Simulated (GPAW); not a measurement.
# Angle-resolved view of the (110) face of bcc Cs (4-atom slab)

Wanted: the bands by layer, the work function or ionisation potential, and valence spectra of the (110) face of bcc Cs (4-atom slab). Spin–orbit coupling is left out of the bands unless a step names it.

Calculated with GPAW 26.7.0; DFT, PBEsol, PAW datasets of GPAW, plane waves, scalar-relativistic.

**1. Starting point**

The cell holds 4 atoms: 4 Cs. Its edges and angles: a = 5.254 Å, b = 8.580 Å, c = 25.870 Å, α = 90.0°, β = 90.0°, γ = 144.7°. It derives from Cs. How the cell was made: stoichiometric; both faces alike. Regions: L1, 1 atom (1 Cs); L2, 1 atom (1 Cs); L3, 1 atom (1 Cs); rest, 1 atom (1 Cs). Vacuum lies along c.

Coordinates:

```
Cs
1.0
     5.25418    0.00000    0.00000
    -7.00557    4.95368    0.00000
     0.00000    0.00000   25.87005
Cs
4
Cartesian
  0.0000 0.0000 19.3701
  -3.5028 2.4768 15.0800
  0.0000 0.0000 10.7900
  -3.5028 2.4768 6.5000
```

**2. Relaxing the atoms**

Levels and vacuum steps follow bond lengths, so the atoms are relaxed first. 2 atoms are held to stand for the bulk.

The input, run.py:

```python
import json
import numpy as np
from ase import Atoms
from ase.parallel import paropen
from gpaw import GPAW, PW, FermiDirac, Mixer, MixerDif, setup_paths
from ase.constraints import FixAtoms
from ase.optimize import BFGS

setup_paths.insert(0, '.')
atoms = Atoms(['Cs', 'Cs', 'Cs', 'Cs'],
              cell=[[5.254176, 0.0, 0.0], [-7.005568, 4.953685, 0.0], [0.0, 0.0, 25.870051]],
              scaled_positions=[[0.0, 0.0, 0.748744], [0.0, 0.5, 0.582915], [0.0, 0.0, 0.417085], [0.0, 0.5, 0.251256]],
              pbc=(True, True, True))
params = dict(mode=PW(420),
              xc='PBEsol',
              kpts={'size': (10, 10, 1), 'gamma': True},
              occupations=FermiDirac(0.05),
              nbands=-8,
              maxiter=200,
              txt='gs.txt',
              mixer=Mixer(0.05, 8, 80))
atoms.set_constraint(FixAtoms([1, 2]))
atoms.calc = calc = GPAW(**params)
opt = BFGS(atoms, trajectory='relax.traj', logfile='relax.log')
done = opt.run(fmax=0.03, steps=45)
atoms.get_potential_energy()
ef = calc.get_fermi_level()
nk, ns = len(calc.get_ibz_k_points()), calc.get_number_of_spins()
out = dict(free=atoms.get_potential_energy(force_consistent=True), ef=ef, nel=calc.get_number_of_electrons(), cell=atoms.cell[:], frac=atoms.get_scaled_positions(wrap=False),
           eig=[[calc.get_eigenvalues(k, s) for k in range(nk)] for s in range(ns)], forces=atoms.get_forces(apply_constraint=False), done=bool(done))
out['v'] = calc.get_electrostatic_potential().mean(axis=(0, 1))
with paropen('out.json', 'w') as f:
    json.dump(out, f, default=lambda a: a.tolist())
```

Command:

```sh
$ gpaw-setup -f PBEsol Cs > setup.log
$ OMP_NUM_THREADS=1 mpirun -n 4 gpaw python run.py > run.log
```

What it wrote:

```text
__  _  _
 | _ |_)|_||  |
 |__||  | ||/\| - 26.7.0

units:  Angstrom and eV
cores:  4
OpenMP: True

Versions:

Paths:

Git-hashes:

OMP_NUM_THREADS: 1

Environment variables:
  GPAW_CPUPY:          False
  GPAW_DEBUG:          False
  GPAW_MPI_BACKEND:    cgpaw
  GPAW_MPI_OPTIONS:    None
  GPAW_NO_C_EXTENSION: False
  GPAW_NO_GPU_MPI:     False
  GPAW_TRACE:          False
  GPAW_USE_GPUS:       False

Input parameters:
  mode=PW(ecut=420.0),
  kpts=MonkhorstPack(size=(10, 10, 1), gamma=True),
  maxiter=200,
  mixer=Pulay(name='pulay', nmaxold=8, beta=0.05, weight=80, sigma=0.015, g_ss=None),
  nbands=-8,
  occupations=Occupations(name='fermi-dirac', width=0.05, fixmagmom=False),
  xc=XC(name='PBEsol')

Diagonalizing LCAO Hamiltonian
Converting LCAO to pw mode

               Cs

         Cs

               Cs

         Cs

Atoms  # Å, Bohr magnetons
|   | symbol |         x |        y |         z |    initial magnetic moments |
|---|--------|-----------|----------|-----------|-----------------------------|
| 0 |     Cs |  0.000000 | 0.000000 | 19.370045 | ( 0.0000,  0.0000,  0.0000) |
| 1 |     Cs | -3.502784 | 2.476843 | 15.080041 | ( 0.0000,  0.0000,  0.0000) |
| 2 |     Cs |  0.000000 | 0.000000 | 10.790010 | ( 0.0000,  0.0000,  0.0000) |
| 3 |     Cs | -3.502784 | 2.476843 |  6.500006 | ( 0.0000,  0.0000,  0.0000) |

Unit cell  # Å
| periodic |         x |        y |         z |   lengths |     angles |
|----------|-----------|----------|-----------|-----------|------------|
|      yes |  5.254176 | 0.000000 |  0.000000 |  5.254176 |  90.000000 |
|      yes | -7.005568 | 4.953685 |  0.000000 |  8.580034 |  90.000000 |
|      yes |  0.000000 | 0.000000 | 25.870051 | 25.870051 | 144.735608 |

Number of symmetries: 2
Symmetry operations  # r_c * U_cc + t_c -> r_c
|   | kind |            matrix            |
|---|------|------------------------------|
| 0 |  E   |  1, 0, 0,  0, 1, 0,  0, 0, 1 |
| 1 |  C2  | -1, 0, 0,  0,-1, 0,  0, 0, 1 |

BZ-sampling:
  Number of BZ points: 100
  Number of IBZ points: 52

  Monkhorst-Pack size: [10, 10, 1]
  Monkhorst-Pack shift: [0.05, 0.05, 0.0]

K-points  # in reciprocal-cell coordinates
|     |                                coordinates |     weight |
|-----|--------------------------------------------|------------|
|   0 | (  0.00000000,   0.00000000,   0.00000000) | 0.01000000 |
|   1 | (  0.00000000,   0.10000000,   0.00000000) | 0.02000000 |
|   2 | (  0.00000000,   0.20000000,   0.00000000) | 0.02000000 |
|   3 | (  0.00000000,   0.30000000,   0.00000000) | 0.02000000 |
|   4 | (  0.00000000,   0.40000000,   0.00000000) | 0.02000000 |
|   5 | (  0.00000000,   0.50000000,   0.00000000) | 0.01000000 |
|   6 | (  0.10000000,  -0.40000000,   0.00000000) | 0.02000000 |
|   7 | (  0.10000000,  -0.30000000,   0.00000000) | 0.02000000 |
|   8 | (  0.10000000,  -0.20000000,   0.00000000) | 0.02000000 |
|   9 | (  0.10000000,  -0.10000000,   0.00000000) | 0.02000000 |
| ... |                                            |            |
|  51 | (  0.50000000,   0.50000000,   0.00000000) | 0.01000000 |

Plane wave coefficients: 13204
Cutoff: 420.0 eV

Spin-components: 1 (collinear spins)
Bands:           26
Projectors:      20
Spin-degeneracy: 2
Datatype:        complex128

  Storage: CPU
  Wave functions: 284_482_432 bytes (71_120_608 per core)
  Projectors: 196_949_376 bytes (49_237_344 per core)

Parallelization:
  kpt:    4
  domain: 1
  band:   1

Density:
  Valence electrons: 36.0
  Components: 1
  Grid points: [ 25  42 125]
  Charge: 0.0  # |e|

Potential:
  Grid points: [ 25  42 125]

species:
  Cs:
    name:    Caesium
    Z:       55.0
    valence: 9
    core:    46
    charge:  0.0  # [|e|]
    compensation charges:
      type: gauss
      rc: 0.33  # [Å]
      lmax: 2
    cutoffs:
      filter: 2.06  # [Å]
      core: 2.51  # [Å]
    projectors
    | kind |    occ | energy [eV] | rcut [Å] |
    |------|--------|-------------|----------|
    |   5s |  2.000 |     -26.762 |    1.164 |
    |   6s |  1.000 |      -2.083 |    1.164 |
    |   5p |  6.000 |     -13.550 |    1.058 |
    |    p |        |      13.661 |    1.058 |
    |    d |        |       0.000 |    1.058 |

    Using partial waves for Cs as LCAO basis

Reference energy: -846860.277810  # eV

eigensolver:
  PPCG
  Converge bands: occupied
  niter=2

density mixing:
  Pulay-Mixer
  Linear mixing parameters: 0.05
  Old densities: 8
  Fourier metric: weight=80, sigma=0.015

occupation numbers:
  Fermi-Dirac:
    width: 0.0500  # eV

poisson solver:
  ecut: 3360.0  # eV

xc functional:
  name: PBEsol with 2 nearest neighbor stencil

Initialization done in: 2.467 s

convergence criteria:
- Maximum [total energy] change in last 3 cyles: 0.0005 eV / valence electron
- Maximum integral of absolute [dens]ity change: 0.0001 electrons / valence electron
- Maximum integral of absolute [eigenst]ate change: 4e-08 eV^2 / valence electron
maximum number of iterations: 200

SCF iterations
|iter     |     time |      energy | eigst |  dens |
|---------|----------|-------------|-------|-------|
|iter:   1|       0s |   -4.906568 | -0.63 |       |
|iter:   2|      10s |   -4.730751 | -2.08 | -1.02 |
|iter:   3|      20s |   -3.812582 | -2.08 | -1.07 |
|iter:   4|      29s |   -3.416768 | -1.86 | -1.32 |
|iter:   5|      39s |   -3.415647 | -3.50 | -1.60 |
|iter:   6|      49s |   -3.404659c| -3.53 | -1.66 |
|iter:   7|      59s |   -3.404443c| -4.23 | -2.10 |
|iter:   8|      69s |   -3.404262c| -4.66 | -2.35 |
|iter:   9|      78s |   -3.404376c| -5.41 | -2.70 |
|iter:  10|      88s |   -3.404495c| -5.86 | -2.77 |
|iter:  11|      98s |   -3.404501c| -5.91 | -3.01 |
|iter:  12|     108s |   -3.404493c| -7.46c| -3.28 |
|iter:  13|     117s |   -3.404524c| -6.44 | -3.19 |
|iter:  14|     127s |   -3.404523c| -7.86c| -4.24c|

Converged in 14 steps
SCF loop duration: 135.750 s (9.696 s/step)
Energy contributions relative to reference atoms: (reference = -846860.277810)

Energy contributions:
  Kinetic:           1.942702
  Coulomb:          -1.102424
  Zero:             -0.164369
  External:          0.000000
  Xc:               -4.058043
  Entropy:          -0.044780
  Spinorbit:         0.000000
  ----------------------------
  Free energy:      -3.426913
  Extrapolated:     -3.404523

dipole moment: (-39.491961, -55.850092, -0.000051)  # |e|*Ang

Fermi level: 0.695
Eigenvalues  # (at kpt = [0.000, 0.000, 0.000])
| band index |      eig [eV] | occ [0-2] |
|------------|---------------|-----------|
|          0 |       -23.322 |     2.000 |
|        ... |               |           |
|         12 |        -9.882 |     2.000 |
|         13 |        -9.865 |     2.000 |
|         14 |        -9.852 |     2.000 |
|         15 |        -9.852 |     2.000 |
|         16 |        -0.917 |     2.000 |
|         17 |        -0.616 |     2.000 |
|         18 |        -0.132 |     2.000 |
|         19 |         0.412 |     1.993 |
|         20 |         1.400 |     0.000 |
|         21 |         1.628 |     0.000 |
|         22 |         1.980 |     0.000 |
|         23 |         2.383 |     0.000 |
|         24 |         2.554 |     0.000 |
|         25 |         2.897 |     0.000 |

No gap
No difference between direct/indirect transitions

Forces  # eV/Ang
|       x |       y |        z |
|---------|---------|----------|
| 0.00000 | 0.00000 | -0.02384 |  # Cs   0
| 0.00000 | 0.00000 |  0.00404 |  # Cs   1
| 0.00000 | 0.00000 | -0.00387 |  # Cs   2
| 0.00000 | 0.00000 |  0.02332 |  # Cs   3

Force computation time: 0.520  # s
```

The job ended after 2.4 min (4 MPI ranks of Arm Neoverse V1, shared host).

No atom moved by 0.005 Å in the relaxation.

Numbers from this step:

```yaml
free_energy: -3.427 eV
fermi_energy: 0.6948 eV
work_function_upper_face: 2.099 eV
work_function_lower_face: 2.099 eV
```

(Continued in part 2 of 2.)

[Logs are printed without paths, hosts, clocks, repeated set-up lines and the standing remarks that a program may print on its own settings, such as how far it seeks lower states.]

[Hosts, paths, dates, database ids (printed as entryN), source tags and the programs' standing remarks are cut or masked in the printed files.]

[Maps of the electrostatic potential energy from the unnamed code leave out the sawtooth potential of an applied field or a dipole correction, so their vacuum need not be flat; work functions include it.]
